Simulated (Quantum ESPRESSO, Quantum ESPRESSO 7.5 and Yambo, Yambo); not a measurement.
# Quasiparticle gap of MoSeS (2H monolayer (Janus)) in Yambo

Wanted: ground state, empty states, screening and self-energy for MoSeS (2H monolayer (Janus)).

Calculated with Quantum ESPRESSO 7.5 and Yambo 5.3.0; PBE and many-body steps on it, plane waves.

**The experiments to reproduce.**

- Gap 1.755 eV: optical gap, A-exciton transition energy from PL; photoluminescence; 77 K; monolayer (exfoliated MoSe2 monolayer thermally sulfurized at 800 C) on SiO2/Si (“Lifetime of Excitons in Janus Monolayer MoSSe Prepared from Exfoliated MoSe2”, 2021, arxiv:2112.11211).

Report form: the programs' logs are mostly left out.

## 1. Set-up

The cell holds 3 atoms: 1 Mo, 1 S and 1 Se. Cell: a = 3.252 Å, b = 3.252 Å, c = 16.000 Å, α = 90.0°, β = 90.0°, γ = 120.0°. Vacuum lies along c.

The structure was relaxed with PBE. The runs that relaxed it are not among those shown.

## 2. Ground state

This step: Quantum ESPRESSO 7.5; DFT, PBE, plane waves, norm-conserving pseudopotentials.

The ground-state density comes first.

pw.in

```
&control
  calculation = 'scf'
  prefix = 'x'
  outdir = 'o'
  pseudo_dir = 'pseudo'
/
&system
  ibrav = 0
  nat = 3
  ntyp = 3
  ecutwfc = 104.0
  nbnd = 27
  force_symmorphic = .true.
/
&electrons
  conv_thr = 1e-10
  electron_maxstep = 80
  mixing_beta = 0.5
/
ATOMIC_SPECIES
  Mo 95.95 Mo.upf
  S 32.06 S.upf
  Se 78.971 Se.upf
CELL_PARAMETERS angstrom
  3.2520935078 0.0000000001 0.0000000000
  -1.6260467539 2.8163955932 0.0000000000
  0.0000000000 0.0000000000 16.0000000000
ATOMIC_POSITIONS crystal
  Mo 0.3333333333 0.6666666667 0.5036921170
  S 0.6666666667 0.3333333333 0.5991880264
  Se 0.6666666667 0.3333333333 0.3971198566
K_POINTS automatic
  12 12 1 0 0 0
```

Started as:

```bash
> OMP_NUM_THREADS=1 mpirun -n 8 pw.x -nk 8 -in pw.in > pw.out
```

Wall time 31 s (8 MPI ranks of Arm Neoverse V2, shared host); peak memory 1.4 GiB; 4.1 min of CPU time.

Numbers from this step:

| Property | Result |
| --- | --- |
| total energy | -11419.6235 eV |
| gap | 1.560 eV |
| k of the valence top | 0, 0, 0 |
| k of the conduction bottom | 0.3333, 0.3333, 0 |
| least direct gap | 1.566 eV |

The gap is indirect, with the least direct gap 0.006 eV higher.

## 3. Bands along the symmetry lines

The cheap functional maps the bands first; the places of the edges decide which points the dearer methods must see.

pw.in

```
&control
  calculation = 'bands'
  prefix = 'x'
  outdir = 'o'
  pseudo_dir = 'pseudo'
/
&system
  ibrav = 0
  nat = 3
  ntyp = 3
  ecutwfc = 104.0
  nbnd = 28
  force_symmorphic = .true.
/
&electrons
  conv_thr = 1e-9
  electron_maxstep = 80
  diago_full_acc = .true.
  diago_thr_init = 5e-6
/
ATOMIC_SPECIES
  Mo 95.95 Mo.upf
  S 32.06 S.upf
  Se 78.971 Se.upf
CELL_PARAMETERS angstrom
  3.2520935078 0.0000000001 0.0000000000
  -1.6260467539 2.8163955932 0.0000000000
  0.0000000000 0.0000000000 16.0000000000
ATOMIC_POSITIONS crystal
  Mo 0.3333333333 0.6666666667 0.5036921170
  S 0.6666666667 0.3333333333 0.5991880264
  Se 0.6666666667 0.3333333333 0.3971198566
K_POINTS crystal
  25
  0.00000000 0.00000000 0.00000000 1
  0.06250000 0.00000000 0.00000000 1
  0.12500000 0.00000000 0.00000000 1
  0.18750000 0.00000000 0.00000000 1
  0.25000000 0.00000000 0.00000000 1
  0.31250000 0.00000000 0.00000000 1
  0.37500000 0.00000000 0.00000000 1
  0.43750000 0.00000000 0.00000000 1
  0.50000000 0.00000000 0.00000000 1
  0.47916667 0.04166667 0.00000000 1
  0.45833333 0.08333333 0.00000000 1
  0.43750000 0.12500000 0.00000000 1
  0.41666666 0.16666666 0.00000000 1
  0.39583333 0.20833333 0.00000000 1
  0.37500000 0.25000000 0.00000000 1
  0.35416666 0.29166666 0.00000000 1
  0.33333333 0.33333333 0.00000000 1
  0.29166666 0.29166666 0.00000000 1
  0.25000000 0.25000000 0.00000000 1
  0.20833333 0.20833333 0.00000000 1
  0.16666666 0.16666666 0.00000000 1
  0.12500000 0.12500000 0.00000000 1
  0.08333333 0.08333333 0.00000000 1
  0.04166667 0.04166667 0.00000000 1
  0.00000000 0.00000000 0.00000000 1
```

Run time: 10 s. Hardware: 8 MPI ranks; peak memory 1.1 GiB.

This step gave:

| Item | Value |
| --- | --- |
| gap | 1.560 eV |
| k of the valence top | 0, 0, 0 |
| k of the conduction bottom | 0.3333, 0.3333, 0 |
| least direct gap | 1.566 eV |

The gap is 1.560 eV, as in the run before at this level.

Electronic bands along the path, in eV, zero at the top of the highest filled band:

```csv
point,band 19,band 20,band 21,band 22,band 23,band 24,band 25,band 26
Γ,-1.88,-1.19,-1.19,0.00,2.80,2.80,3.13,3.13
halfway,-2.38,-1.44,-1.40,-0.64,1.93,2.33,2.81,3.72
M,-2.95,-1.86,-0.76,-0.61,2.07,2.49,3.68,4.16
halfway,-3.03,-2.28,-1.86,-0.24,1.96,2.78,3.32,4.14
K,-3.45,-2.87,-2.09,-0.01,1.56,2.84,3.30,4.59
halfway,-3.01,-1.78,-1.15,-0.59,1.73,2.30,2.61,4.00
Γ,-1.88,-1.19,-1.19,0.00,2.80,2.80,3.13,3.13
```

## 4. Empty states on the mesh, 6×6×1 mesh, 90 bands

The sums over transitions need many empty states on a uniform mesh; this step solves for them.

pw.in

```
&control
  calculation = 'nscf'
  prefix = 'x'
  outdir = 'o'
  pseudo_dir = 'pseudo'
/
&system
  ibrav = 0
  nat = 3
  ntyp = 3
  ecutwfc = 104.0
  nbnd = 90
  force_symmorphic = .true.
/
&electrons
  conv_thr = 1e-9
  electron_maxstep = 80
  diago_full_acc = .true.
  diago_thr_init = 5e-6
/
ATOMIC_SPECIES
  Mo 95.95 Mo.upf
  S 32.06 S.upf
  Se 78.971 Se.upf
CELL_PARAMETERS angstrom
  3.2520935078 0.0000000001 0.0000000000
  -1.6260467539 2.8163955932 0.0000000000
  0.0000000000 0.0000000000 16.0000000000
ATOMIC_POSITIONS crystal
  Mo 0.3333333333 0.6666666667 0.5036921170
  S 0.6666666667 0.3333333333 0.5991880264
  Se 0.6666666667 0.3333333333 0.3971198566
K_POINTS automatic
  6 6 1 0 0 0
```

Started as:

```bash
> OMP_NUM_THREADS=1 mpirun -n 8 pw.x -nk 4 -in pw.in > pw.out
```

Elapsed: 16 s, on 8 MPI ranks; peak memory 1.1 GiB.

This step gave:

```yaml
gap: 1.560 eV
k_of_the_valence_top: 0, 0, 0
k_of_the_conduction_bottom: 0.3333, 0.3333, 0
least_direct_gap: 1.566 eV
k_points_computed: 7
lowest_point_of_the_top_converged_band_above_the_valence_top: 31.52 eV
```

On this mesh the gap is 1.560 eV.

## 5. Conversion and set-up

This step: Yambo 5.3.0; conversion and set-up on PBE, plane waves, norm-conserving pseudopotentials.

The states are converted to the many-body program's format and the q mesh is built.

Started as:

```bash
> (cd o/x.save; p2y > p2y.log; mv SAVE ../..); yambo > setup.log
```

## 6. Screening and self-energy, 6×6×1 mesh, 90 bands, screening to 108.8 eV

Now the one-shot GW correction: screening in the RPA, then the self-energy of the levels asked for.

This step: G0W0 on PBE, plane waves, norm-conserving pseudopotentials.

gw1.in

```
HF_and_locXC
gw0
dyson
ppa
em1d
rim_cut
rim_w
RandQpts= 3000000
RandGvec= 100 RL
CUTGeo= "slab z"
RandGvecW= 9 RL
EXXRLvcs= 104 Ry
VXCRLvcs= 416 Ry
Chimod= "HARTREE"
% BndsRnXp
 1 | 90 |
%
NGsBlkXp= 8 Ry
% LongDrXp
 1 | 1 | 0 |
%
% GbndRnge
 1 | 90 |
%
DysSolver= "n"
ExtendOut
PPAPntXp= 27.21138 eV
% QPkrange
 1 | 1 | 21 | 24 |
 7 | 7 | 21 | 24 |
%
```

Started as:

```bash
> OMP_NUM_THREADS=2 mpirun -n 4 yambo -F gw1.in -J gw1 -C gw1 > gw1.log
```

This step gave:

* G0W0 gap on the points computed: 2.430 eV
* starting gap on the mesh: 1.560 eV
* k of the valence top: 0.3333, 0.3333, 0
* k of the conduction bottom: 0.3333, 0.3333, 0
* least direct G0W0 gap on the computed points: 2.430 eV
* Z at the valence top: 0.7375
* Z at the conduction bottom: 0.7318

The gap on the mesh goes from 1.56 eV to 2.43 eV, a correction of +0.87 eV.

Limits: finite bands, cutoff and mesh; no spin-orbit coupling. v1 is the top filled band, c1 the lowest empty one. The levels before and after the correction (eV, zero at the valence-band top of each column):

```csv
,conduction bottom,valence top
Kohn-Sham,1.56,0.00
G0W0,2.43,0.00
```

```csv
,level,energy (eV)
Kohn-Sham,(0.333 0.333 0) v2,-2.089
Kohn-Sham,(0.333 0.333 0) v1,-0.006
Kohn-Sham,(0.333 0.333 0) c1,1.560
Kohn-Sham,(0.333 0.333 0) c2,2.838
G0W0,(0.333 0.333 0) v2,-2.567
G0W0,(0.333 0.333 0) v1,0.000
G0W0,(0.333 0.333 0) c1,2.430
G0W0,(0.333 0.333 0) c2,3.621
```

## 7. Where the time went

Times are wall times on the hardware named with each run, good to a factor of about two.

```csv
step,time,memory (GiB)
ground state,31 s,1.4
bands along the symmetry lines,10 s,1.1
empty states on the mesh,16 s,1.1
```

## 8. What came out

```yaml
pbe_gap: 1.56 eV, indirect (only 6 meV under the direct gap)
g0w0_gap_on_the_mesh: 2.43 eV
gw_settings: 6×6×1 mesh, 90 bands, screening to 108.8 eV, Godby-Needs plasmon pole
known_limits: not at the basis limit; no spin-orbit coupling
```

In words: G0W0 moves the gap on the mesh from 1.56 eV to 2.43 eV (+0.87 eV), with Z of 0.74 and 0.73 at the edges. Only 2 of the mesh's irreducible points were corrected, so a valley elsewhere could overtake. The dearest step here is «screening and self-energy». Against experiment, by G0W0@PBE: the direct gap of 2.43 eV lies +0.68 eV from the measured 1.755 eV (exciton, 77 K, on SiO2/Si, 2021). An exciton line or allowed optical edge lies below the quasiparticle gap by the binding energy; a forbidden edge can push the onset above it. The computed sheet is free-standing; a substrate or cover screens it further and lowers both gap and binding, while the exciton line moves little. The calculation has static nuclei and no excitons; a measured gap holds zero-point and thermal motion, which mostly lowers it. Bands and cutoff are finite, so the gap is not at the basis limit. The miss can reach some tenths of an eV and take either sign; the mesh is an error of its own. In the G0W0 run levels were corrected at 2 k points alone, so a gap called «on the mesh» is the least over those, and an edge elsewhere would be missed. The many-body steps are scalar-relativistic: spin-orbit coupling is not in them.

[Paths, hosts, dates, memory and timing lines, banners, echoed tables and standing remarks are left out of the program output.]

[Logs are printed without paths, hosts, clocks, repeated set-up lines and the standing remarks that a program may print on its own settings, such as how far it seeks lower states.]

[Runs of the session that timed out or met a known fault of the program may be left out.]

[Hosts, paths, dates, database ids (printed as entryN), source tags and the programs' standing remarks are cut or masked in the printed files.]
